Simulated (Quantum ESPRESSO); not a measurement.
# Li2O (Fm-3m): the LO frequency by hand

Aim: work out the LO frequency and the static dielectric constant of Li2O (Fm-3m) from one linear-response run, then check them.

Main program and level: Quantum ESPRESSO 7.5; DFT LDA, scalar-relativistic, plane waves, PseudoDojo norm-conserving pseudopotentials.

**1. The relaxed structure**

The structure is cubic, space group Fm-3m (No. 225). The conventional cell has a = 4.491 Å, b = 4.491 Å, c = 4.491 Å, α = 90.00°, β = 90.00°, γ = 90.00°. Nearest to Li lie 4 O at 1.94 Å. Nearest to O lie 8 Li at 1.94 Å. Farther neighbours and most contacts between anions are not listed.

This is the cell after its relaxation at this level of theory, not the database cell from which that began.

**2. What the response run gave**

A linear-response run on the relaxed cell, with the response to an electric field; only its zone-centre results are used. Cutoff 84 Ry, k mesh 8×8×8.

The program printed:

```text
[banners, grids, parts of the stress and lines that vanish by symmetry left out]
Program PHONON v.7.5
     Reading xml data from directory:

[...]
Exchange-correlation= PW
                           (   1   4   0   0   0   0   0)
[...]
kinetic-energy cut-off    =      84.0000  Ry
     charge density cut-off    =     336.0000  Ry
     convergence threshold     =      1.0E-18
[...]
Exchange-correlation= PW
                           (   1   4   0   0   0   0   0)
[...]
q = (   0.0000000   0.0000000   0.0000000 )
     49 Sym.Ops. (with q -> -q+G )
     G cutoff =  613.0302  (  16049 G-vectors)     FFT grid: ( 36, 36, 36)
     number of k points=    29
[...]
Mode symmetry, O_h (m-3m)  point group:
[...]
Dielectric constant
[...]
End of electric fields calculation
          Dielectric constant in cartesian axis
          (       2.896850575       0.000000000       0.000000000 )
          (       0.000000000       2.896850575      -0.000000000 )
          (       0.000000000      -0.000000000       2.896850575 )
          Effective charges (d Force / dE) in cartesian axis without acoustic sum rule applied (asr)
           atom    1  Li    Mean Z*:        0.88901
      Ex  (        0.88901       -0.00000       -0.00000 )
      Ey  (       -0.00000        0.88901        0.00000 )
      Ez  (       -0.00000        0.00000        0.88901 )
           atom    2  Li    Mean Z*:        0.88901
      Ex  (        0.88901       -0.00000        0.00000 )
      Ey  (       -0.00000        0.88901        0.00000 )
      Ez  (        0.00000        0.00000        0.88901 )
           atom    3  O     Mean Z*:       -1.77766
      Ex  (       -1.77766       -0.00000        0.00000 )
      Ey  (       -0.00000       -1.77766       -0.00000 )
      Ez  (        0.00000        0.00000       -1.77766 )
          Effective charges Sum: Mean:        0.00035
[...]
Effective charges (d Force / dE) in cartesian axis with asr applied:
           atom    1  Li    Mean Z*:        0.88889
[...]
atom    2  Li    Mean Z*:        0.88889
[...]
atom    3  O     Mean Z*:       -1.77778
[...]
Representation #   1 modes #   1   2   3
[...]
End of self-consistent calculation
     Convergence has been achieved
     Representation #   2 modes #   4   5   6
[...]
End of self-consistent calculation
     Convergence has been achieved
     Representation #   3 modes #   7   8   9
[...]
End of self-consistent calculation
     Convergence has been achieved
[...]
Dielectric constant in cartesian axis
          (       2.896850575       0.000000000       0.000000000 )
          (       0.000000000       2.896850575      -0.000000000 )
          (       0.000000000      -0.000000000       2.896850575 )
          Effective charges (d Force / dE) in cartesian axis without acoustic sum rule applied (asr)
           atom    1  Li    Mean Z*:        0.88901
      Ex  (        0.88901       -0.00000       -0.00000 )
      Ey  (       -0.00000        0.88901        0.00000 )
      Ez  (       -0.00000        0.00000        0.88901 )
           atom    2  Li    Mean Z*:        0.88901
      Ex  (        0.88901       -0.00000        0.00000 )
      Ey  (       -0.00000        0.88901        0.00000 )
      Ez  (        0.00000        0.00000        0.88901 )
           atom    3  O     Mean Z*:       -1.77766
      Ex  (       -1.77766       -0.00000        0.00000 )
      Ey  (       -0.00000       -1.77766       -0.00000 )
      Ez  (        0.00000        0.00000       -1.77766 )
          Effective charges Sum: Mean:        0.00035
[...]
Effective charges (d Force / dE) in cartesian axis with asr applied:
           atom    1  Li    Mean Z*:        0.88889
[...]
atom    2  Li    Mean Z*:        0.88889
[...]
atom    3  O     Mean Z*:       -1.77778
[...]
q = (    0.000000000   0.000000000   0.000000000 )
[...]
freq (    1) =       0.012366 [THz] =       0.412486 [cm-1]
     freq (    2) =       0.012366 [THz] =       0.412486 [cm-1]
     freq (    3) =       0.012366 [THz] =       0.412486 [cm-1]
     freq (    4) =      14.421218 [THz] =     481.040052 [cm-1]
     freq (    5) =      14.421218 [THz] =     481.040052 [cm-1]
     freq (    6) =      14.421218 [THz] =     481.040052 [cm-1]
     freq (    7) =      16.872694 [THz] =     562.812497 [cm-1]
     freq (    8) =      16.872694 [THz] =     562.812497 [cm-1]
     freq (    9) =      16.872694 [THz] =     562.812497 [cm-1]
[...]
Mode symmetry, O_h (m-3m)  point group:
     freq (   1-   3) =          0.4  [cm-1]   --> T_1u G_15  G_4- I
     freq (   4-   6) =        481.0  [cm-1]   --> T_1u G_15  G_4- I
     freq (   7-   9) =        562.8  [cm-1]   --> T_2g G_25' G_5+ R

   JOB DONE.
```

```
                       quantity   value
             cell volume Ω (Å³)  22.646
                 mass of Li (u)   6.940
                  mass of O (u)  15.999
     Born charge of Li, raw (e)   0.889
      Born charge of O, raw (e)  -1.778
                             ε∞   2.897
ω(TO) after the sum rule (cm⁻¹)   481.0
```

**3. The calculation**

The charges must sum to zero over the cell; taking off their mean, 0.000 e, leaves Z* = -1.778 e on O. In the polar mode O moves against the two Li, so the reduced mass is μ = 16.00 × 13.88 / 29.88 = 7.432 u.

A longitudinal wave builds up a field that adds to the restoring force: ω(LO)² = ω(TO)² + 4π Z*² / (μ Ω ε∞), in Hartree atomic units. With μ = 13548 electron masses and Ω = 152.82 bohr³ the second term is 6.6217e-06 Ha², or 318964 cm⁻² (1 Ha = 219474.6 cm⁻¹).

So ω(LO) = √(231399 + 318964) = 741.9 cm⁻¹, and by the Lyddane-Sachs-Teller relation ε₀ = ε∞ (ω(LO)/ω(TO))² = 6.89.

**4. Check against the program**

The analysis program adds the same non-analytic term to the full matrix, here for q along (1 0 0).

The program printed:

```text
[banners, grids, parts of the stress and lines that vanish by symmetry left out]
[banner, memory and clock lines left out]
Program DYNMAT v.7.5

     Reading Dynamical Matrix from file g.dyn
     ...Force constants read
     ...epsilon and Z* read

     Polarizability (A^3 units)
     multiply by 0.612639 for Clausius-Mossotti correction
         3.418379    0.000000    0.000000
         0.000000    3.418379   -0.000000
         0.000000   -0.000000    3.418379

     IR activities are in (D/A)^2/amu units

# mode   [cm-1]    [THz]      IR
    1     -0.00   -0.0000    0.0000
    2     -0.00   -0.0000    0.0000
[...]
8    562.80   16.8723    0.0000
    9    741.86   22.2404    9.8109

[end of the log left out, with the tail of the file of modes that dynmat.x writes under the same name]
```

ε₀ comes from the program's run without a direction of q.

```
    quantity  by hand  program
ω(LO) (cm⁻¹)    741.9    741.9
          ε₀     6.89     6.89
```

**5. What came out**

```yaml
to_mode: 481.0 cm⁻¹
lo_mode: 741.9 cm⁻¹
static_dielectric_constant: 6.890
```

What this shows: The LO mode of Li2O (Fm-3m) lies at 742 cm⁻¹, 261 cm⁻¹ above the TO mode; the formula meets the program within 0.1 cm⁻¹, as it must for a cubic crystal with one polar mode. ω(LO)² − ω(TO)² goes with Z*²/ε∞: an error of 5 % in ε∞ would move the LO mode by 10.3 cm⁻¹, and semilocal functionals tend to overestimate ε∞. These are harmonic values at zero temperature, at the volume of this functional, for the structure held cubic; stability elsewhere in the zone is no part of this calculation.

Measured cost of this study's runs, whether or not they are used above (LDA, Li2O, 3 atoms, k-mesh 8×8×8, cutoff 84 Ry), on shared hosts:

| program | run | hardware | runs | wall time |
| --- | --- | --- | --- | --- |
| Quantum ESPRESSO's pw.x | SCF | 4 MPI ranks of Arm Neoverse V1 | 1 | 3.8 s |
| Quantum ESPRESSO's ph.x | phonons by linear response | 4 MPI ranks of Arm Neoverse V1 | 1 | 55 s |
| Quantum ESPRESSO's dynmat.x | zone-centre modes, IR and Raman | 1 thread of Arm Neoverse V1 | 2 | 0.46 s each |

Each time is that of one step. Some steps read the files of earlier runs, which need not all be listed here.

[Host names and launcher messages were left out of these logs when they were recorded.]

[Logs are printed without paths, hosts, clocks, repeated set-up lines and the standing remarks that a program may print on its own settings, such as how far it seeks lower states.]

[Hosts, paths, dates, database ids (printed as entryN), source tags and the programs' standing remarks are cut or masked in the printed files.]
